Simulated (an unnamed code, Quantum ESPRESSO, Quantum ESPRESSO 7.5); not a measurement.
# W(100), 5 layers against a metal electrode

Wanted: the capacitance of W(100), 5 layers by the effective screening medium.

Calculated with Quantum ESPRESSO 7.5; plane-wave DFT, PBE, GBRV ultrasoft pseudopotentials (geometry by the unnamed code with PAW datasets; geometry under PBE).

**Measured values to reproduce.**

“Anisotropic work function of elemental crystals” (2019, arxiv:1902.07811) quotes from earlier work for W (clean (100) face, which reconstructs): work function (clean (100) face, which reconstructs) 4.65 eV.

**1. Starting point**

The cell holds 5 atoms: 5 W. Cell: a = 3.160 Å, b = 3.160 Å, c = 21.320 Å, α = 90.0°, β = 90.0°, γ = 90.0°. It derives from W. Vacuum lies along c.

Structure file:

```cif
data_structure
_symmetry_space_group_name_H-M 'P 1'
_symmetry_Int_Tables_number 1
_cell_length_a 3.1600
_cell_length_b 3.1600
_cell_length_c 21.3200
_cell_angle_alpha 90.000
_cell_angle_beta 90.000
_cell_angle_gamma 90.000
_cell_volume 212.89
loop_
_atom_site_label
_atom_site_type_symbol
_atom_site_fract_x
_atom_site_fract_y
_atom_site_fract_z
_atom_site_occupancy
W1 W 0.00000 0.00000 0.35178 1
W2 W 0.50000 0.50000 0.42589 1
W3 W 0.00000 0.00000 0.50000 1
W4 W 0.50000 0.50000 0.57411 1
W5 W 0.00000 0.00000 0.64822 1
```

**2. Relaxation with the unnamed code**

The geometry comes first, from a plane-wave PAW code, so that the later runs on this slab share one structure.

File input.yaml:

```yaml
crystal:
  lattice:
    - [3.16, 0.0, 0.0]
    - [0.0, 3.16, 0.0]
    - [0.0, 0.0, 21.32]
  atoms:
    - { symbol: W, position: [0.0, 0.0, 0.351782364] }
    - { symbol: W, position: [0.5, 0.5, 0.425891182] }
    - { symbol: W, position: [0.0, 0.0, 0.5] }
    - { symbol: W, position: [0.5, 0.5, 0.574108818] }
    - { symbol: W, position: [0.0, 0.0, 0.648217636] }
kpoints:
  mp_grid: { grid: [8, 8, 1] }
hamiltonian:
  xc: pbe
scf:
  occupations: { method: fermi_dirac, width: 0.1 }
  convergence: { dr2_threshold: 1.0e-08 }
efield:
  axis: 3
  dipole_correction: true
  ramp_position: 0.97
  ramp_width: 0.04
relax:
  f_tol: 0.01
  constraints: [{ sites: [0, 1, 2] }]
output:
  write_potential: true
  write_density: true
  volumetric_format: npy
```

The run is started by

```console
> dft run input.yaml --threads 4 --pin off --max-ram 8192MiB --backend cpu --events-out ev --progress --plain --runs-dir out
```

Numbers of over 12 decimals in the logs are rounded to 6 here.

Output:

```text
Engine: dft, aarch64-unknown-linux-gnu
Pseudopotentials: kind: paw
Pseudopotential: W, paw, valence charge 14, recommended cutoff 420 eV (normal), W.paw
Functional definition: PBE
  parameter kappa = 0.804
  parameter beta = 0.066725
  exchange = pbe_x(kappa = kappa, mu = beta*pi^2/3)
  correlation = pbe_c(beta = beta)
Crystal: 5 atoms, lattice volume = 212.893 Å³
Basis set: ecut = 420 eV, 4207 PW (Γ), exchange–correlation on 48×48×288 points (8 copies of the dense FFT grid, shifted against one another)
Bands: 42, of which v1, the nominal top of the filled ones, is band 35 counted from 1 (34 counted from 0)
Symmetry: 8 space group operations
k-points: 15 of 64
Non-local potential: W, projectors of the file, l = 0: 3, l = 1: 2, l = 2: 2, l = 3: 1
PAW form: soft (Blöchl's): semilocal exchange-correlation on the pseudo side does not see the compensation charge
PAW one-centre angular grid: W, 590 points (default); XC on 64 Gauss nodes
Initial density: superposition of atomic densities (neutral atoms: chi_scale 0, normalization atom), corrected by the library's trained network
Initial wavefunctions: pseudopotential atomic-orbital guess
Functional: x = pbe(κ = 0.804, μ = 0.219515), c = pbe(β = 0.066725)
SCF iter   1: F=—  HF=-51918.967523 eV  |F-HF|=—  |Δ(HF+E_count)|=         —  Δρ=6.11e-3  dr2=2.29e-1  ethr=1.77e-3  p=-0.001 e·Å  D=-6.61e-4 V/Å  ΔV_dip=0.01 eV  dr2_dipole=5.07e-4  V_vac-E_F(+/−)=4.37/4.36 eV  ⟨swp⟩=8.7  Hψ=3018  notcnv=0
efield: sawtooth ramp at fractional position 0.9700 (set: `efield.ramp_position`, or a place that a band, a saddle search or an elastic batch's reference lends), width 0.0400; the density the first Hamiltonian is built on has a dipole p = -0.001 e·Å; the dipole correction subtracts the counter field D = -6.61e-4 V/Å, which shifts the + side's vacuum level by +0.01 eV against the − side's; the planar-averaged density in the ramp window peaks in size at 7.1e-5 e/Å³
preconditioner: auto → LDOS  [metal: Δε(μ)=0.043 eV  Ē_g=4.220 eV  σ=0.100 eV  W_gap=0.11  n_scr=42 (ndim 8)  ℏωp=13.9 eV  f_vac=0.526  D(μ)=5.77/eV (n_scr^D=42)  β→1.0]
SCF iter   2: F=—  HF=-51918.952914 eV  |F-HF|=—  |Δ(HF+E_count)|=   1.46e-2  Δρ=4.42e-3  dr2=9.72e-2  ethr=3.28e-4  p=-0.000 e·Å  D=-5.84e-5 V/Å  ΔV_dip=0.00 eV  dr2_dipole=3.68e-6  V_vac-E_F(+/−)=4.27/4.27 eV  ⟨swp⟩=2.3  Hψ=1086  notcnv=0
SCF iter   3: F=—  HF=-51918.943039 eV  |F-HF|=—  |Δ(HF+E_count)|=   9.87e-3  Δρ=1.15e-3  dr2=6.54e-3  ethr=1.39e-4  p=-0.000 e·Å  D=-7.79e-5 V/Å  ΔV_dip=0.00 eV  dr2_dipole=3.97e-6  V_vac-E_F(+/−)=4.27/4.27 eV  ⟨swp⟩=2.0  Hψ=949  notcnv=0
SCF iter   4: F=—  HF=-51918.942871 eV  |F-HF|=—  |Δ(HF+E_count)|=   1.68e-4  Δρ=2.87e-4  dr2=2.60e-4  ethr=9.34e-6  p=-0.000 e·Å  D=-2.08e-5 V/Å  ΔV_dip=0.00 eV  dr2_dipole=1.05e-7  V_vac-E_F(+/−)=4.25/4.25 eV  ⟨swp⟩=2.4  Hψ=880  notcnv=0
SCF iter   5: F=—  HF=-51918.942937 eV  |F-HF|=—  |Δ(HF+E_count)|=   6.59e-5  Δρ=1.12e-4  dr2=2.74e-5  ethr=3.72e-7  p=-0.000 e·Å  D=-2.73e-6 V/Å  ΔV_dip=0.00 eV  dr2_dipole=2.36e-9  V_vac-E_F(+/−)=4.24/4.24 eV  ⟨swp⟩=3.5  Hψ=1176  notcnv=0
SCF iter   6: F=—  HF=-51918.942959 eV  |F-HF|=—  |Δ(HF+E_count)|=   2.20e-5  Δρ=3.28e-5  dr2=2.66e-6  ethr=3.91e-8  p=0.000 e·Å  D=1.31e-6 V/Å  ΔV_dip=-0.00 eV  dr2_dipole=6.03e-11  V_vac-E_F(+/−)=4.24/4.24 eV  ⟨swp⟩=2.4  Hψ=1063  notcnv=0
SCF iter   7: F=—  HF=-51918.943166 eV  |F-HF|=—  |Δ(HF+E_count)|=   2.07e-4  Δρ=8.54e-6  dr2=9.71e-8  ethr=3.80e-9  p=0.000 e·Å  D=2.69e-6 V/Å  ΔV_dip=-0.00 eV  dr2_dipole=5.37e-11  V_vac-E_F(+/−)=4.24/4.24 eV  ⟨swp⟩=3.2  Hψ=1242  notcnv=0
SCF iter   8: F=—  HF=-51918.943166 eV  |F-HF|=—  |Δ(HF+E_count)|=   4.02e-7  Δρ=2.16e-6  dr2=1.71e-8  ethr=1.43e-11  p=0.000 e·Å  D=3.56e-6 V/Å  ΔV_dip=-0.00 eV  dr2_dipole=6.67e-12  V_vac-E_F(+/−)=4.24/4.24 eV  ⟨swp⟩=12.4  Hψ=5255  notcnv=0
SCF iter   9: F=-51918.943166 eV  HF=-51918.943166 eV  |F-HF|=8.95e-10  |Δ(HF+E_count)|=   1.21e-8  Δρ=6.40e-7  dr2=1.65e-9  ethr=1.43e-11  p=0.000 e·Å  D=3.84e-6 V/Å  ΔV_dip=-0.00 eV  dr2_dipole=2.57e-15  V_vac-E_F(+/−)=4.24/4.24 eV  ⟨swp⟩=11.1  Hψ=4593  notcnv=0
SCF 1 converged in 9 iterations: F = -51918.943166 eV  dr2 = 1.65e-9
  greatest PAW one-centre occupation: 1.000 electrons in one spin orbital (limit 2), on the W atom at site 4 (counted from 0), in its partial waves of l = 0
relax step   1: F+E_penalty+E_count = -51918.94316648 eV  Δ(F+E_penalty+E_count) = +0.000e0 eV  max|allowed force component| = 1.640e0 eV/Å  Δτ_max = 0.0000 Å  (9 SCF iters, accepted)
Initial density: handed on by an earlier stage of this run
Initial wavefunctions: those handed on with the density
SCF iter   1: F=—  HF=-51918.970458 eV  |F-HF|=—  |Δ(HF+E_count)|=         —  Δρ=1.38e-2  dr2=2.85e0  ethr=3.10e-3  p=0.000 e·Å  D=1.95e-6 V/Å  ΔV_dip=-0.00 eV  dr2_dipole=9.21e-1  V_vac-E_F(+/−)=4.28/4.28 eV  ⟨swp⟩=6.5  Hψ=1910  notcnv=0
efield: sawtooth ramp at fractional position 0.9700 (set: `efield.ramp_position`, or a place that a band, a saddle search or an elastic batch's reference lends), width 0.0400; the density the first Hamiltonian is built on has a dipole p = 0.000 e·Å; the dipole correction subtracts the counter field D = 1.95e-6 V/Å, which shifts the + side's vacuum level by -0.00 eV against the − side's; the planar-averaged density in the ramp window peaks in size at 3.2e-6 e/Å³
preconditioner: auto → LDOS  [metal: Δε(μ)=0.024 eV  Ē_g=4.376 eV  σ=0.100 eV  W_gap=0.06  n_scr=42 (ndim 8)  ℏωp=13.9 eV  f_vac=0.535  D(μ)=5.14/eV (n_scr^D=34)  β→1.0]
SCF iter   2: F=—  HF=-51918.877995 eV  |F-HF|=—  |Δ(HF+E_count)|=   9.25e-2  Δρ=5.08e-3  dr2=2.14e-1  ethr=3.10e-3  p=0.013 e·Å  D=1.13e-2 V/Å  ΔV_dip=-0.24 eV  dr2_dipole=2.64e-3  V_vac-E_F(+/−)=3.98/4.22 eV  ⟨swp⟩=2.3  Hψ=955  notcnv=0
SCF iter   3: F=—  HF=-51918.858988 eV  |F-HF|=—  |Δ(HF+E_count)|=   1.90e-2  Δρ=2.15e-3  dr2=4.98e-2  ethr=3.05e-4  p=0.003 e·Å  D=2.82e-3 V/Å  ΔV_dip=-0.06 eV  dr2_dipole=3.51e-3  V_vac-E_F(+/−)=4.18/4.24 eV  ⟨swp⟩=2.8  Hψ=1129  notcnv=0
SCF iter   4: F=—  HF=-51918.854497 eV  |F-HF|=—  |Δ(HF+E_count)|=   4.49e-3  Δρ=4.74e-4  dr2=2.54e-3  ethr=7.12e-5  p=0.005 e·Å  D=4.37e-3 V/Å  ΔV_dip=-0.09 eV  dr2_dipole=5.05e-4  V_vac-E_F(+/−)=4.14/4.24 eV  ⟨swp⟩=2.0  Hψ=829  notcnv=0
SCF iter   5: F=—  HF=-51918.854421 eV  |F-HF|=—  |Δ(HF+E_count)|=   7.57e-5  Δρ=1.54e-4  dr2=9.01e-5  ethr=3.63e-6  p=0.006 e·Å  D=4.82e-3 V/Å  ΔV_dip=-0.10 eV  dr2_dipole=8.98e-7  V_vac-E_F(+/−)=4.13/4.24 eV  ⟨swp⟩=2.0  Hψ=920  notcnv=0
[...]
SCF iter   5: F=—  HF=-51919.061260 eV  |F-HF|=—  |Δ(HF+E_count)|=   1.94e-4  Δρ=1.13e-4  dr2=6.10e-5  ethr=3.35e-6  p=0.007 e·Å  D=5.85e-3 V/Å  ΔV_dip=-0.12 eV  dr2_dipole=1.59e-6  V_vac-E_F(+/−)=4.13/4.25 eV  ⟨swp⟩=2.1  Hψ=934  notcnv=0
SCF iter   6: F=—  HF=-51919.061241 eV  |F-HF|=—  |Δ(HF+E_count)|=   1.97e-5  Δρ=4.06e-5  dr2=4.91e-6  ethr=8.71e-8  p=0.007 e·Å  D=5.83e-3 V/Å  ΔV_dip=-0.12 eV  dr2_dipole=1.28e-7  V_vac-E_F(+/−)=4.13/4.25 eV  ⟨swp⟩=2.0  Hψ=907  notcnv=0
SCF iter   7: F=—  HF=-51919.061460 eV  |F-HF|=—  |Δ(HF+E_count)|=   2.19e-4  Δρ=1.62e-5  dr2=1.34e-6  ethr=7.02e-9  p=0.007 e·Å  D=5.84e-3 V/Å  ΔV_dip=-0.12 eV  dr2_dipole=1.69e-7  V_vac-E_F(+/−)=4.13/4.25 eV  ⟨swp⟩=2.8  Hψ=1062  notcnv=0
SCF iter   8: F=—  HF=-51919.061460 eV  |F-HF|=—  |Δ(HF+E_count)|=   5.52e-8  Δρ=3.56e-6  dr2=4.55e-8  ethr=1.91e-9  p=0.007 e·Å  D=5.85e-3 V/Å  ΔV_dip=-0.12 eV  dr2_dipole=1.92e-9  V_vac-E_F(+/−)=4.13/4.25 eV  ⟨swp⟩=2.2  Hψ=898  notcnv=0
SCF iter   9: F=—  HF=-51919.061460 eV  |F-HF|=—  |Δ(HF+E_count)|=   6.58e-8  Δρ=1.70e-6  dr2=1.69e-8  ethr=1.43e-11  p=0.007 e·Å  D=5.86e-3 V/Å  ΔV_dip=-0.12 eV  dr2_dipole=9.23e-10  V_vac-E_F(+/−)=4.13/4.25 eV  ⟨swp⟩=11.9  Hψ=5123  notcnv=0
SCF iter  10: F=-51919.061460 eV  HF=-51919.061460 eV  |F-HF|=5.09e-10  |Δ(HF+E_count)|=   2.95e-9  Δρ=5.85e-7  dr2=1.97e-9  ethr=1.43e-11  p=0.007 e·Å  D=5.86e-3 V/Å  ΔV_dip=-0.12 eV  dr2_dipole=2.12e-11  V_vac-E_F(+/−)=4.13/4.25 eV  ⟨swp⟩=10.3  Hψ=4433  notcnv=0
SCF 3 converged in 10 iterations: F = -51919.061460 eV  dr2 = 1.97e-9
relax step   3: F+E_penalty+E_count = -51919.06146010 eV  Δ(F+E_penalty+E_count) = -1.183e-1 eV  max|allowed force component| = 1.300e-1 eV/Å  Δτ_max = 0.0954 Å  (10 SCF iters, accepted)
[...]
relax step   4: F+E_penalty+E_count = -51919.06214726 eV  Δ(F+E_penalty+E_count) = -6.872e-4 eV  max|allowed force component| = 1.307e-2 eV/Å  Δτ_max = 0.0104 Å  (7 SCF iters, accepted)
SCF iter   1: F=—  HF=-51919.062015 eV  |F-HF|=—  |Δ(HF+E_count)|=         —  Δρ=2.52e-4  dr2=9.65e-4  ethr=3.23e-6  p=0.007 e·Å  D=5.66e-3 V/Å  ΔV_dip=-0.12 eV  dr2_dipole=3.10e-4  V_vac-E_F(+/−)=4.13/4.25 eV  ⟨swp⟩=2.0  Hψ=1074  notcnv=0
efield: sawtooth ramp at fractional position 0.9700 (set: `efield.ramp_position`, or a place that a band, a saddle search or an elastic batch's reference lends), width 0.0400; the density the first Hamiltonian is built on has a dipole p = 0.007 e·Å; the dipole correction subtracts the counter field D = 5.66e-3 V/Å, which shifts the + side's vacuum level by -0.12 eV against the − side's; the planar-averaged density in the ramp window peaks in size at 4.1e-6 e/Å³
preconditioner: auto → LDOS  [metal: Δε(μ)=0.031 eV  Ē_g=4.266 eV  σ=0.100 eV  W_gap=0.08  n_scr=42 (ndim 8)  ℏωp=13.9 eV  f_vac=0.529  D(μ)=5.41/eV (n_scr^D=34)  β→1.0]
SCF iter   2: F=—  HF=-51919.061985 eV  |F-HF|=—  |Δ(HF+E_count)|=   3.04e-5  Δρ=1.13e-4  dr2=1.47e-4  ethr=1.38e-6  p=0.007 e·Å  D=5.77e-3 V/Å  ΔV_dip=-0.12 eV  dr2_dipole=5.57e-6  V_vac-E_F(+/−)=4.13/4.25 eV  ⟨swp⟩=1.5  Hψ=764  notcnv=0
SCF iter   3: F=—  HF=-51919.061975 eV  |F-HF|=—  |Δ(HF+E_count)|=   9.81e-6  Δρ=6.52e-5  dr2=3.79e-5  ethr=2.09e-7  p=0.007 e·Å  D=5.70e-3 V/Å  ΔV_dip=-0.12 eV  dr2_dipole=1.68e-6  V_vac-E_F(+/−)=4.13/4.25 eV  ⟨swp⟩=2.1  Hψ=876  notcnv=0
SCF iter   4: F=—  HF=-51919.061953 eV  |F-HF|=—  |Δ(HF+E_count)|=   2.18e-5  Δρ=9.47e-6  dr2=6.84e-7  ethr=5.41e-8  p=0.007 e·Å  D=5.69e-3 V/Å  ΔV_dip=-0.12 eV  dr2_dipole=5.07e-8  V_vac-E_F(+/−)=4.13/4.25 eV  ⟨swp⟩=2.1  Hψ=869  notcnv=0
SCF iter   5: F=—  HF=-51919.062160 eV  |F-HF|=—  |Δ(HF+E_count)|=   2.07e-4  Δρ=6.36e-6  dr2=3.09e-7  ethr=9.77e-10  p=0.007 e·Å  D=5.69e-3 V/Å  ΔV_dip=-0.12 eV  dr2_dipole=3.46e-9  V_vac-E_F(+/−)=4.13/4.25 eV  ⟨swp⟩=3.1  Hψ=1015  notcnv=0
SCF iter   6: F=—  HF=-51919.062160 eV  |F-HF|=—  |Δ(HF+E_count)|=   1.03e-8  Δρ=1.52e-6  dr2=1.86e-8  ethr=4.42e-10  p=0.007 e·Å  D=5.67e-3 V/Å  ΔV_dip=-0.12 eV  dr2_dipole=7.23e-11  V_vac-E_F(+/−)=4.13/4.25 eV  ⟨swp⟩=2.0  Hψ=789  notcnv=0
SCF iter   7: F=-51919.062160 eV  HF=-51919.062160 eV  |F-HF|=1.73e-9  |Δ(HF+E_count)|=  5.31e-10  Δρ=4.68e-7  dr2=1.86e-9  ethr=1.43e-11  p=0.007 e·Å  D=5.66e-3 V/Å  ΔV_dip=-0.12 eV  dr2_dipole=3.06e-11  V_vac-E_F(+/−)=4.13/4.25 eV  ⟨swp⟩=11.5  Hψ=4796  notcnv=0
SCF 5 converged in 7 iterations: F = -51919.062160 eV  dr2 = 1.86e-9
relax step   5: F+E_penalty+E_count = -51919.06216007 eV  Δ(F+E_penalty+E_count) = -1.280e-5 eV  max|allowed force component| = 8.530e-3 eV/Å  Δτ_max = 0.0027 Å  (7 SCF iters, accepted)
NSCF: frozen V_eff on 15 k-points
the band table was solved once a step of the walk had ended and its energy, with any forces and stress, was formed, with the checks that follow a solve (3069 applications of the Hamiltonian). They found nothing against the state; the energy, forces and stress were not computed again (output.eigenvalues in the input reference)
WARN: The output density's exchange-correlation potential varies sharply where the density is thin. Do not read a vacuum level from v_tot or v_xc, or from such a field of the output density. On a cell that repeats whose density bears no net charge and no dipole along the vacuum's axis use v_es (v_loc + v_h of the components); under efield.dipole_correction with no amplitude use v_es + v_field, which holds any externa [...]
SCF converged after 7 iterations
Free energy (F): -51919.062160 eV
Harris-Foulkes:  -51919.062160 eV  (|F-HF|=1.73e-9)
Internal energy: -51918.887276 eV  (E = F + TS)
E sigma→0 (E₀):  -51918.974718 eV
Entropy (-TS):   -0.174884 eV (-34.977 meV/atom)
Fermi energy:    5.870394 eV
Dipole field:    D = 0.005657 V/Å  (p = 0.006655 e·Å, saw-weighted, corrected)
Work function:   Φ+ = 4.1295 eV   Φ− = 4.2502 eV
Levels:          The Fermi level and band energies are counted from a zero that moves with the ramp; work functions are not
--- Per-component energies (eV) ---
  E_band       = -1558.959903
  E_kinetic    = 2239.413727
  E_local      = -66460.581267  (includes V_loc(G=0)·N_el)
  E_nonlocal   = 8.083918
  E_hartree    = 32231.946135
  E_xc         = -1327.478620
  E_vxc        = -1184.435819  (∫ρ·V_xc dr)
  E_paw        = -42812.979763  (= ΣΔE_a)
  E_vpaw       = -625.252016  (= ΣTr[D̂ρ^β])
  E_aug_tail   = -0.000292  (compensation charges beyond the density's cutoff)
  E_efield     = 0.000019  (sawtooth field / dipole correction)
  E_vefield    = -0.082523  (∫n·V_field dr)
  E_ewald      = 24202.708868
  E_smearing   = -0.174884  (= −TS)
  E_closure    = -0.000000  (closes the sum)
  Σ components = -51919.062160   (vs F -51919.062160, Δ=0.00e0)
--- Forces (eV/Å), atoms counted from 1 ---
  atom   1  W      0.00000000    -0.00000000     1.18372390
  atom   2  W     -0.00000000     0.00000000    -1.15015222
  atom   3  W     -0.00000000     0.00000000    -0.04317914
  atom   4  W      0.00000000     0.00000000     0.00853005
  atom   5  W      0.00000000    -0.00000000     0.00107755
  max |Σ_I F_I| component: 1.47e-7 eV/Å
--- Band table (eV; the first three rows and the last of 15) ---
  k-point 0: bands = [... 31 lower, 5.2079, 5.2079, 5.5062, 5.6382, 5.7982, 5.9589, 5.9680, 5.9680, ... 3 higher]
  k-point 1: bands = [... 31 lower, 5.1442, 5.2738, 5.2770, 5.4191, 5.8227, 6.0911, 6.7327, 6.7919, ... 3 higher]
  k-point 2: bands = [... 31 lower, 4.6909, 4.7810, 5.0773, 5.1483, 6.5245, 6.5766, 6.6446, 6.9702, ... 3 higher]
  k-point 14: bands = [... 31 lower, 4.9220, 4.9220, 7.6337, 7.6337, 7.6949, 7.8311, 8.2475, 8.2475, ... 3 higher]
--- Relaxed structure (5 steps of the walk, 4 accepted, 0 SCFs on fresh bases) ---
  F+E_penalty+E_count = -51919.06216007 eV   max|allowed force component| = 8.530e-3 eV/Å
  atoms:
    - { symbol: W, position: [0.0, 0.0, 0.351782364] }
    - { symbol: W, position: [0.500000, 0.500000, 0.425891] }
    - { symbol: W, position: [0.0, 0.0, 0.5] }
    - { symbol: W, position: [0.500000, 0.500000, 0.577123] }
    - { symbol: W, position: [-5.3932163173605924e-18, 0, 0.644103] }
```

Wall time 17 s (4 threads of Arm Neoverse V1, shared host); peak memory 0.53 GiB.

The steps of the relaxation:

```
step  energy less that of the first step (eV)  largest force component (eV/Å)
   1                                   0.0000                          1.6397
   2                                   0.0885                          2.4132
   3                                  -0.1183                          0.1300
   4                                  -0.1190                          0.0131
   5                                  -0.1190                          0.0085
```

Relaxation step 2 was tried and not accepted.

Forces are held to the 8 operations that the run works with; a distortion that breaks them can't arise in this run.

The atoms that moved most (Å):

```
atom     dx     dy      dz  length
  W5  0.000  0.000  -0.088   0.088
  W4  0.000  0.000   0.064   0.064
```

The relaxed structure:

```xyz
5
Lattice="3.1600 0.0000 0.0000 0.0000 3.1600 0.0000 0.0000 0.0000 21.3200" Properties=species:S:1:pos:R:3
W     0.0000    0.0000    7.5000
W     1.5800    1.5800    9.0800
W     0.0000    0.0000   10.6600
W     1.5800    1.5800   12.3043
W     0.0000    0.0000   13.7323
```

The relaxation lowers the energy by 24 meV an atom. Held were the atoms numbered 1, 2 and 3; the forces quoted are those on the free ones.

Read from the output:

| Property | Result |
| --- | --- |
| free energy | -51919.0622 eV |
| energy at zero smearing | -51918.9747 eV |
| smearing term TS | 0.1749 eV |
| Fermi energy | 5.870 eV |
| symmetry operations | 8 |
| work function of the upper face | 4.130 eV |
| work function of the lower face | 4.250 eV |
| dipole along the normal | 0.006655 e·Å |

(Continued in part 2 of 6.)

[Logs are printed without paths, hosts, clocks, repeated set-up lines and the standing remarks that a program may print on its own settings, such as how far it seeks lower states.]

[Hosts, paths, dates, database ids (printed as entryN), source tags and the programs' standing remarks are cut or masked in the printed files.]

[Maps of the electrostatic potential energy from the unnamed code leave out the sawtooth potential of an applied field or a dipole correction, so their vacuum need not be flat; planar profiles and work functions include it.]
